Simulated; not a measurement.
# V_O in CaO (Fm-3m), charge +2

Aim: the structure, spin and electronic states of V_O in CaO (Fm-3m) with charge +2. The model is a cell of 36 host atoms with 1 O taken out.

Program: an electronic-structure code. Level of theory: plane-wave PAW DFT, r2SCAN; relaxation and single points of a defect supercell at fixed charge in a uniform background. Results are calculated unless marked as measured.

### Step 1. The starting structure

The cell holds 35 atoms: 18 Ca and 17 O. Its edges and angles: a = 6.782 Å, b = 10.173 Å, c = 10.173 Å, α = 60.0°, β = 60.0°, γ = 60.0°. It derives from CaO (space group Fm-3m). Nearest the centre at fractional (0.250, 0.500, 0.500): Ca16 at 2.40 Å, Ca32 at 2.40 Å, Ca28 at 2.40 Å, Ca10 at 2.40 Å, Ca14 at 2.40 Å, Ca26 at 2.40 Å, O27 at 3.39 Å, O8 at 3.39 Å. The cell carries charge +2.

Coordinates:

```xyz
35
Lattice="0.0000 4.7954 4.7954 7.1931 0.0000 7.1931 7.1931 7.1931 0.0000" Properties=species:S:1:pos:R:3 pbc="T T T"
Ca    0.0000    0.0000    0.0000
O     2.3977    2.3977    2.3977
Ca    2.3977    2.3977    0.0000
O     4.7954    4.7954    2.3977
Ca    4.7954    4.7954    0.0000
O     7.1931    7.1931    2.3977
Ca    2.3977    0.0000    2.3977
O     4.7954    2.3977    4.7954
Ca    4.7954    2.3977    2.3977
Ca    7.1931    4.7954    2.3977
O     9.5908    7.1931    4.7954
Ca    4.7954    0.0000    4.7954
O     7.1931    2.3977    7.1931
Ca    7.1931    2.3977    4.7954
O     9.5908    4.7954    7.1931
Ca    9.5908    4.7954    4.7954
O    11.9885    7.1931    7.1931
Ca    0.0000    2.3977    2.3977
O     2.3977    4.7954    4.7954
Ca    2.3977    4.7954    2.3977
O     4.7954    7.1931    4.7954
Ca    4.7954    7.1931    2.3977
O     7.1931    9.5908    4.7954
Ca    2.3977    2.3977    4.7954
O     4.7954    4.7954    7.1931
Ca    4.7954    4.7954    4.7954
O     7.1931    7.1931    7.1931
Ca    7.1931    7.1931    4.7954
O     9.5908    9.5908    7.1931
Ca    4.7954    2.3977    7.1931
O     7.1931    4.7954    9.5908
Ca    7.1931    4.7954    7.1931
O     9.5908    7.1931    9.5908
Ca    9.5908    7.1931    7.1931
O    11.9885    9.5908    9.5908
```

Known beforehand: the electronic dielectric constant, 3.85, and the static one, 16.67, computed on the host (DFPT, PBEsol, on the r2SCAN cell), and a cell off the functional's own equilibrium shifts the ionic part.

The cell's shortest repeat is 6.8 Å.

### Step 2. Relaxing the atoms, r2SCAN

Each atom starts 0.05 Å or so off its site in a random direction: a symmetric start keeps its symmetry, and would miss off-centre moves and Jahn–Teller distortions. Forces are taken at one point at (¼, ¼, ¼). The cell holds 2 electrons fewer than the neutral one, with a uniform background that keeps it neutral on the whole.

qp2.relax/input.yaml

```yaml
crystal:
  lattice:
    - [0.0, 2.39769239, 2.39769239]
    - [2.39769239, 0.0, 2.39769239]
    - [2.39769239, 2.39769239, 0.0]
  atoms:
    - { symbol: Ca, position: [0.0, 0.0, 0.0] }
    - { symbol: O, position: [0.5, 0.5, 0.5] }
  supercell: [2, 3, 3]
  defects: [{ vacancy: 9 }]
total_charge: 2
basis:
  ecutwfc: 500
  xc_grid: 2
hamiltonian:
  xc: r2scan
  pseudopotentials: { kind: paw, paw: { folder: soft_1 } }
kpoints:
  mp_grid: { grid: [1, 1, 1], shift: [0.25, 0.25, 0.25] }
scf:
  occupations: { method: fixed }
  max_iter: 60
output:
  forces: true
  charged_corrections: { epsilon: 3.85, static_epsilon: 16.67 }
relax:
  f_tol: 0.02
  max_steps: 80
  random_displacement: { amplitude: 0.05, seed: 8153 }
checkpoint:
  write: "../qp2.relax.run"
  compress: false
  write_wavefunctions: true
  write_every: 100000
```

Command:

```
$ dft run input.yaml --threads 4 --pin off --max-ram 7536MiB --backend cpu --events-out ev --progress --plain --runs-dir out
```

Numbers of over 12 decimals in the logs are rounded to 6 here.

The log of the run:

```text
[... repeated set-up lines and file paths are left out, and long positions are rounded to six places ...]
Engine: dft, aarch64-unknown-linux-gnu
Pseudopotentials: kind: paw
Pseudopotential: Ca, paw, valence charge 10, recommended cutoff 500 eV (meta_gga), soft_1/Ca.paw
Pseudopotential: O, paw, valence charge 6, recommended cutoff 500 eV (meta_gga), soft_1/O.paw
Functional definition: r2SCAN
  parameter k0 = 0.174
  parameter k1 = 0.065
  parameter a1 = 4.9479
  exchange = r2scan_x(k0 = k0, k1 = k1, a1 = a1)
  correlation = r2scan_c
Crystal: 35 atoms, lattice volume = 496.230 Å³
Basis set: ecut = 500 eV, 12597 PW (Γ), exchange–correlation on 100×150×150 points (8 copies of the dense FFT grid, shifted against one another)
Bands: 175, of which v1, the nominal top of the filled ones, is band 140 counted from 1 (139 counted from 0)
Symmetry: 1 space group operations
k-points: 1
Non-local potential: Ca, projectors of the file, l = 0: 3, l = 1: 2, l = 2: 2
Non-local potential: O, projectors of the file, l = 0: 2, l = 1: 2, l = 2: 1
PAW form: soft (Blöchl's): semilocal exchange-correlation on the pseudo side does not see the compensation charge
PAW frozen core: Ca, regenerated for the run's functional (the file was generated under x = pbe(κ = 0.804, μ = 0.219515), c = pbe(β = 0.066725))
PAW frozen core: O, regenerated for the run's functional (the file was generated under x = pbe(κ = 0.804, μ = 0.219515), c = pbe(β = 0.066725))
PAW one-centre angular grid: Ca, 302 points (default); XC on 160 Gauss nodes
PAW one-centre angular grid: O, 302 points (default); XC on 160 Gauss nodes
Initial density: superposition of atomic densities (chi_scale 0.1, normalization cell, long waves kept (reshape's long-wave potential 0.34 eV rms))
Initial wavefunctions: pseudopotential atomic-orbital guess
Functional: x = r2scan, c = r2scan; τ floored in thin density (d = 2e-4 eV/Å³)
SCF iter   1: F=—  HF=-42543.181409 eV  |F-HF|=—  |Δ(HF+E_count)|=         —  Δρ=8.62e-2  dr2=3.43e1  dr2_τ=8.23e-1  ethr=3.10e-3  ⟨swp⟩=5.0  Hψ=534  notcnv=0  defer=33
preconditioner: auto → Resta (q_TF=auto, 2.480 Å⁻¹)  ε∞=3.1  [insulator: Δε(μ)=1.056 eV  Ē_g=17.991 eV  n_scr=122 (ndim 8)  ℏωp=26.0 eV  f_vac=0.000  ε∞_Penn≈3.1]
SCF iter   2: F=—  HF=-42538.601907 eV  |F-HF|=—  |Δ(HF+E_count)|=    4.58e0  Δρ=3.86e-2  dr2=9.47e0  dr2_τ=1.03e0  ethr=3.10e-3  ⟨swp⟩=3.0  Hψ=339  notcnv=0  defer=31
SCF iter   3: F=—  HF=-42537.849205 eV  |F-HF|=—  |Δ(HF+E_count)|=   7.53e-1  Δρ=1.91e-2  dr2=1.97e0  dr2_τ=1.61e-1  ethr=3.10e-3  ⟨swp⟩=2.0  Hψ=220  notcnv=0  defer=29
SCF iter   4: F=—  HF=-42538.441083 eV  |F-HF|=—  |Δ(HF+E_count)|=   5.92e-1  Δρ=8.86e-3  dr2=4.98e-1  dr2_τ=1.62e-2  ethr=7.04e-4  ⟨swp⟩=4.0  Hψ=294  notcnv=0  defer=31
SCF iter   5: F=—  HF=-42538.468359 eV  |F-HF|=—  |Δ(HF+E_count)|=   2.73e-2  Δρ=4.13e-3  dr2=8.71e-2  dr2_τ=7.25e-3  ethr=1.78e-4  ⟨swp⟩=3.0  Hψ=314  notcnv=0  defer=33
SCF iter   6: F=—  HF=-42538.456255 eV  |F-HF|=—  |Δ(HF+E_count)|=   1.21e-2  Δρ=7.15e-4  dr2=3.11e-3  dr2_τ=1.82e-4  ethr=3.11e-5  ⟨swp⟩=3.0  Hψ=220  notcnv=0  defer=33
SCF iter   7: F=—  HF=-42538.457673 eV  |F-HF|=—  |Δ(HF+E_count)|=   1.42e-3  Δρ=4.15e-4  dr2=9.98e-4  dr2_τ=7.54e-5  ethr=1.11e-6  ⟨swp⟩=2.0  Hψ=299  notcnv=0  defer=33
SCF iter   8: F=—  HF=-42538.457630 eV  |F-HF|=—  |Δ(HF+E_count)|=   4.29e-5  Δρ=1.88e-4  dr2=2.57e-4  dr2_τ=1.40e-5  ethr=3.56e-7  ⟨swp⟩=2.0  Hψ=216  notcnv=0  defer=33
SCF iter   9: F=—  HF=-42538.457623 eV  |F-HF|=—  |Δ(HF+E_count)|=   7.43e-6  Δρ=5.23e-5  dr2=1.33e-5  dr2_τ=1.21e-6  ethr=9.18e-8  ⟨swp⟩=2.0  Hψ=273  notcnv=0  defer=33
SCF iter  10: F=-42538.457626 eV  HF=-42538.457627 eV  |F-HF|=4.33e-7  |Δ(HF+E_count)|=   3.66e-6  Δρ=2.14e-5  dr2=2.57e-6  dr2_τ=2.02e-7  ethr=3.57e-9  ⟨swp⟩=4.0  Hψ=460  notcnv=0
SCF 1 converged in 10 iterations: F = -42538.457626 eV  dr2 = 2.57e-6
  greatest PAW one-centre occupation: 0.995 electrons in one spin orbital (limit 2), on the Ca atom at site 6 (counted from 0), in its partial waves of l = 0
relax step   1: F+E_penalty+E_count = -42538.45762618 eV  Δ(F+E_penalty+E_count) = +0.000e0 eV  max|allowed force component| = 2.653e0 eV/Å  Δτ_max = 0.0000 Å  (10 SCF iters, dr2 threshold 1.00e-5 eV, accepted)
[... the SCF cycles and remarks between the steps are left out from here to the last step ...]
relax step   2: F+E_penalty+E_count = -42540.22629955 eV  Δ(F+E_penalty+E_count) = -1.769e0 eV  max|allowed force component| = 6.144e-1 eV/Å  Δτ_max = 0.1949 Å  (7 SCF iters, dr2 threshold 1.00e-4 eV, accepted)
relax step   3: F+E_penalty+E_count = -42540.38820120 eV  Δ(F+E_penalty+E_count) = -1.619e-1 eV  max|allowed force component| = 6.022e-2 eV/Å  Δτ_max = 0.0765 Å  (6 SCF iters, dr2 threshold 2.36e-5 eV, accepted)
SCF iter   1: F=—  HF=-42540.387046 eV  |F-HF|=—  |Δ(HF+E_count)|=         —  Δρ=6.54e-4  dr2=1.93e-3  dr2_τ=2.32e-2  ethr=9.00e-6  ⟨swp⟩=5.0  Hψ=340  notcnv=0  defer=33
SCF iter   2: F=—  HF=-42540.390869 eV  |F-HF|=—  |Δ(HF+E_count)|=   3.82e-3  Δρ=3.02e-4  dr2=4.14e-4  dr2_τ=4.82e-5  ethr=6.90e-7  ⟨swp⟩=2.0  Hψ=329  notcnv=0  defer=33
SCF iter   3: F=—  HF=-42540.390819 eV  |F-HF|=—  |Δ(HF+E_count)|=   5.00e-5  Δρ=1.53e-4  dr2=9.28e-5  dr2_τ=1.55e-5  ethr=1.48e-7  ⟨swp⟩=2.0  Hψ=269  notcnv=0  defer=33
SCF iter   4: F=—  HF=-42540.390853 eV  |F-HF|=—  |Δ(HF+E_count)|=   3.40e-5  Δρ=4.27e-5  dr2=5.43e-6  dr2_τ=1.14e-6  ethr=3.31e-8  ⟨swp⟩=2.0  Hψ=217  notcnv=0  defer=26
SCF iter   5: F=—  HF=-42540.390857 eV  |F-HF|=—  |Δ(HF+E_count)|=   4.02e-6  Δρ=9.25e-6  dr2=4.48e-7  dr2_τ=8.41e-8  ethr=1.94e-9  ⟨swp⟩=2.0  Hψ=271  notcnv=0  defer=26
SCF iter   6: F=-42540.390857 eV  HF=-42540.390857 eV  |F-HF|=1.18e-8  |Δ(HF+E_count)|=   1.36e-7  Δρ=3.74e-6  dr2=4.58e-8  dr2_τ=5.29e-9  ethr=3.57e-11  ⟨swp⟩=4.0  Hψ=475  notcnv=0
SCF 4 converged in 6 iterations: F = -42540.390857 eV  dr2 = 4.58e-8
relax step   4: F+E_penalty+E_count = -42540.39085675 eV  Δ(F+E_penalty+E_count) = -2.656e-3 eV  max|allowed force component| = 3.451e-3 eV/Å  Δτ_max = 0.0083 Å  (6 SCF iters, accepted)
NSCF: frozen V_eff on 1 k-points
the band table was solved once a step of the walk had ended and its energy, with any forces and stress, was formed, with the checks that follow a solve (851 applications of the Hamiltonian). They found nothing against the state; [...]
iter 1 solved again at ethr=1.63e-11 eV; its pass at ethr=3.10e-3 eV (dr2=4.58e-8 eV) is discarded
SCF iter   1: F=—  HF=-42540.390857 eV  |F-HF|=—  |Δ(HF+E_count)|=         —  Δρ=3.74e-6  dr2=4.58e-8  dr2_τ=5.29e-9  ethr=1.63e-11  ⟨swp⟩=1.0  Hψ=489  notcnv=0
SCF iter   2: F=-42540.390857 eV  HF=-42540.390857 eV  |F-HF|=8.63e-9  |Δ(HF+E_count)|=   1.42e-8  Δρ=1.99e-6  dr2=1.37e-8  dr2_τ=1.85e-9  ethr=1.63e-11  ⟨swp⟩=3.0  Hψ=387  notcnv=0
SCF 5 converged in 2 iterations: F = -42540.390857 eV  dr2 = 1.37e-8
NSCF: frozen V_eff on 1 k-points
the band table was solved once a step of the walk had ended and its energy, with any forces and stress, was formed, with the checks that follow a solve (625 applications of the Hamiltonian). They found nothing against the state; [...]
SCF converged after 2 iterations
Free energy (F): -42540.390857 eV
Harris-Foulkes:  -42540.390857 eV  (|F-HF|=8.63e-9)
Internal energy: -42540.390857 eV  (E = F + TS)
E sigma→0 (E₀):  -42540.390857 eV
Fermi energy:    7.222574 eV
--- Per-component energies (eV) ---
  E_band       = -2058.037616
  E_kinetic    = 7488.435091
  E_local      = -16461.471684  (includes V_loc(G=0)·N_el)
  E_nonlocal   = 2487.896315
  E_hartree    = 5568.691724
  E_xc         = -3514.942255
  E_vxc        = -5004.407308  (∫ρ·V_xc dr)
  E_paw        = -18477.058167  (= ΣΔE_a)
  E_vpaw       = -2013.549564  (= ΣTr[D̂ρ^β])
  E_aug_tail   = 0.004503  (compensation charges beyond the density's cutoff)
  E_vtau       = 307.672084  (kinetic-family band-sum trace: ∫τ·v_τ [+ j·A + Jᵃ·Aᵃ] dr)
  E_ewald      = -19627.431406
  E_core_change = -4.514979  (= ΣΔE_core)
  E_smearing   = -0.000000  (= −TS)
  E_closure    = -0.000000  (closes the sum)
  E_deformation_potential = 38.240848  (in the stress; not in F)
  Σ components = -42540.390857   (vs F -42540.390857, Δ=0.00e0)
--- Forces (eV/Å), atoms counted from 1 ---
  atom   1  Ca    -0.00196472     0.00029644    -0.00027701
  atom   2  O     -0.00076950     0.00096823    -0.00050311
  atom   3  Ca    -0.00086955    -0.00037551    -0.00247858
  atom   4  O     -0.00035741    -0.00123572    -0.00018432
  atom   5  Ca    -0.00006092    -0.00045943    -0.00167902
  atom   6  O     -0.00140453    -0.00033287    -0.00023032
  atom   7  Ca     0.00055090     0.00011992    -0.00037258
  atom   8  O     -0.00182921    -0.00063792    -0.00237467
  atom   9  Ca     0.00003965     0.00121006    -0.00069580
  atom  10  Ca     0.00141479    -0.00128456    -0.00043848
  atom  11  O      0.00064441     0.00239771     0.00072177
  atom  12  Ca     0.00302399    -0.00072649    -0.00068674
  atom  13  O     -0.00055776    -0.00021708    -0.00034897
  atom  14  Ca     0.00220562     0.00136645    -0.00033726
  atom  15  O      0.00027173     0.00366658     0.00027203
  atom  16  Ca    -0.00297411    -0.00103191     0.00141948
  atom  17  O      0.00153784     0.00010939    -0.00207591
  atom  18  Ca     0.00033454     0.00120508    -0.00094211
  atom  19  O     -0.00063521    -0.00190290    -0.00211878
  atom  20  Ca     0.00098748     0.00390859     0.00062922
  atom  21  O     -0.00019653    -0.00085778    -0.00053059
  atom  22  Ca    -0.00229727     0.00328045    -0.00012900
  atom  23  O      0.00065569    -0.00020144     0.00000067
  atom  24  Ca    -0.00100020     0.00216871     0.00145579
  atom  25  O      0.00118008     0.00034595    -0.00107321
  atom  26  Ca     0.00018119     0.00110494    -0.00020505
  atom  27  O     -0.00052695     0.00006701    -0.00162561
  atom  28  Ca    -0.00008766     0.00088866    -0.00073469
  atom  29  O     -0.00032720    -0.00112727    -0.00151245
  atom  30  Ca    -0.00086984     0.00103976     0.00065780
  atom  31  O      0.00054631    -0.00050604     0.00084542
  atom  32  Ca    -0.00028210     0.00153438     0.00043049
  atom  33  O      0.00177171     0.00005035    -0.00185205
  atom  34  Ca    -0.00011660    -0.00023945     0.00218319
  atom  35  O      0.00117800     0.00146408     0.00097344
  max |Σ_I F_I| component: 1.61e-2 eV/Å
--- Charged-cell corrections in eV (Makov–Payne, q = +2.000 e, ε = 16.670) ---
  F (periodic)     = -42540.390857  (uncorrected; the corrections below are reported, never added to it)
  E_corr1          = +0.611946  (monopole, q²α_M/2εL)
  F Makov-Payne    = -42539.778911  (F + E_corr1; no measured alignment; for a localised charge, not one spread in a band: unchecked)
  no potential alignment in this run, which stands beside a crystal: run the host's input off dft write-host-input, and read the two finished runs by dft place-levels (neither reads a slab, a wire or a sheet, whose cell leaves a vacuum)
--- Band table (eV) ---
  k-point 0: bands = ["-31.8284", "-31.8174", "-31.7883", "-31.7801", [... 167 left out ...] "15.5700", "15.5910", "15.6170", "15.7019"]
--- Relaxed structure (4 steps of the walk, 4 accepted, 0 SCFs on fresh bases) ---
  F+E_penalty+E_count = -42540.39085675 eV   max|allowed force component| = 3.451e-3 eV/Å
  atoms:
    - { symbol: Ca, position: [0.002705, -0.001055, 0.000229] }
    - { symbol: O, position: [0.251007, 0.166020, 0.167265] }
    - { symbol: Ca, position: [0.003316, -0.003269, 0.334624] }
    - { symbol: O, position: [0.249565, 0.171542, 0.501137] }
    - { symbol: Ca, position: [0.004687, -0.003345, 0.666893] }
    - { symbol: O, position: [0.249958, 0.172034, 0.828155] }
    - { symbol: Ca, position: [0.003348, 0.333323, -0.001997] }
    - { symbol: O, position: [0.249561, 0.499883, 0.172804] }
    - { symbol: Ca, position: [-0.002246, 0.333486, 0.334766] }
    - { symbol: Ca, position: [-0.016970, 0.320435, 0.680439] }
    - { symbol: O, position: [0.250351, 0.499046, 0.828587] }
    - { symbol: Ca, position: [0.004692, 0.665594, -0.002086] }
    - { symbol: O, position: [0.249957, 0.826915, 0.173258] }
    - { symbol: Ca, position: [-0.016996, 0.679150, 0.321701] }
    - { symbol: O, position: [0.250338, 0.827383, 0.500274] }
    - { symbol: Ca, position: [-0.023264, 0.680236, 0.681515] }
    - { symbol: O, position: [0.248951, 0.832895, 0.834150] }
    - { symbol: Ca, position: [0.497188, -2.8326859701222062e-5, 0.001203] }
    - { symbol: O, position: [0.751884, 0.164004, 0.165303] }
    - { symbol: Ca, position: [0.495236, 0.002225, 0.334515] }
    - { symbol: O, position: [0.740550, 0.171909, 0.501864] }
    - { symbol: Ca, position: [0.496522, 0.002199, 0.666824] }
    - { symbol: O, position: [0.749976, 0.164418, 0.835744] }
    - { symbol: Ca, position: [0.495215, 0.333278, 0.003512] }
    - { symbol: O, position: [0.740597, 0.500557, 0.173167] }
    - { symbol: Ca, position: [0.523118, 0.318677, 0.319926] }
    - { symbol: O, position: [0.749984, 0.499456, 0.500718] }
    - { symbol: Ca, position: [0.516949, 0.319746, 0.679700] }
    - { symbol: O, position: [0.759393, 0.498301, 0.828283] }
    - { symbol: Ca, position: [0.496579, 0.665559, 0.003455] }
    - { symbol: O, position: [0.749950, 0.834419, 0.165719] }
    - { symbol: Ca, position: [0.516868, 0.678447, 0.321005] }
    - { symbol: O, position: [0.759406, 0.826973, 0.499561] }
    - { symbol: Ca, position: [0.502144, 0.665386, 0.666703] }
    - { symbol: O, position: [0.748044, 0.834867, 0.836159] }
```

Wall time 39 s (4 threads of Arm Neoverse V1, shared host); peak memory 1.1 GiB; 2.5 min of CPU time.

The steps of the relaxation:

| step | energy less that of the first step (eV) | largest force component (eV/Å) |
| --- | --- | --- |
| 1 | 0.0000 | 2.6531 |
| 2 | -1.7687 | 0.6144 |
| 3 | -1.9306 | 0.0602 |
| 4 | -1.9332 | 0.0035 |

The atoms that moved most (Å, from the sites as typed, ahead of the random displacement, the mean shift of all atoms taken out):

| atom | dx | dy | dz | length |
| --- | --- | --- | --- | --- |
| Ca16 | 0.203 | -0.010 | -0.010 | 0.204 |
| Ca26 | -0.203 | 0.009 | 0.010 | 0.203 |
| Ca14 | 0.005 | -0.170 | 0.012 | 0.171 |
| Ca28 | -0.005 | 0.170 | -0.012 | 0.171 |
| Ca10 | 0.005 | 0.013 | -0.170 | 0.171 |
| Ca32 | -0.005 | -0.013 | 0.170 | 0.170 |
| O33 | -0.050 | 0.037 | 0.004 | 0.062 |
| O21 | 0.050 | -0.037 | -0.003 | 0.062 |

Final coordinates:

```xyz
35
Lattice="0.0000 4.7954 4.7954 7.1931 0.0000 7.1931 7.1931 7.1931 0.0000" Properties=species:S:1:pos:R:3 pbc="T T T"
Ca   -0.0059    0.0146    0.0054
O     2.3973    2.4068    2.3979
Ca    2.3835    2.4229   -0.0076
O     4.8386    4.8015    2.4307
Ca    4.7730    4.8195   -0.0016
O     7.1944    7.1556    2.4361
Ca    2.3832    0.0017    2.4137
O     4.8387    2.4397    4.7924
Ca    4.8068    2.3972    2.3880
Ca    7.1994    4.8131    2.2235
O     9.5498    7.1606    4.7902
Ca    4.7727    0.0075    4.8102
O     7.1943    2.4449    7.1467
Ca    7.1992    2.2325    4.8037
O     9.5499    4.7990    7.1519
Ca    9.7952    4.7906    4.7814
O    11.9912    7.1939    7.1849
Ca    0.0084    2.3929    2.3840
O     2.3687    4.7946    4.7853
Ca    2.4222    4.7810    2.3908
O     4.8465    7.1612    4.7878
Ca    4.8123    7.1775    2.3968
O     7.1942    9.6080    4.7791
Ca    2.4226    2.4000    4.7720
O     4.8461    4.7970    7.1520
Ca    4.5935    4.8098    4.8008
O     7.1943    7.1982    7.1891
Ca    7.1891    7.3681    4.7789
O     9.5422    9.5995    7.2259
Ca    4.8123    2.4061    7.1687
O     7.1941    4.7883    9.5983
Ca    7.1891    4.7876    7.3587
O     9.5419    7.2350    9.5901
Ca    9.5818    7.2036    7.1941
O    12.0198    9.6017    9.5924
```

The largest force component ends at 0.0035 eV/Å, within the tolerance of 0.02 eV/Å. The energy fell by 1.93 eV, counted from the randomly displaced start.

Neighbours of the ideal centre at the end:

| atom | distance (Å) |
| --- | --- |
| Ca14 | 2.563 |
| Ca32 | 2.563 |
| Ca10 | 2.572 |
| Ca28 | 2.573 |
| Ca26 | 2.600 |
| Ca16 | 2.602 |
| O13 | 3.325 |
| O25 | 3.326 |
| O33 | 3.327 |
| O8 | 3.331 |
| O21 | 3.332 |
| O15 | 3.333 |
| O29 | 3.333 |
| O4 | 3.337 |
| O6 | 3.337 |
| O11 | 3.339 |

(Part 1 of 2 ends here.)

[Logs are printed without paths, hosts, clocks, repeated set-up lines and the standing remarks that a program may print on its own settings, such as how far it seeks lower states.]

[Hosts, paths, dates, database ids (printed as entryN), source tags and the programs' standing remarks are cut or masked in the printed files.]

[A defect's name tells the site on which it was built; relaxed atoms can leave that site.]

[For some hosts the program warned that the k-mesh of the response run may be too coarse for force constants and the static dielectric constant; such warnings are not shown here.]
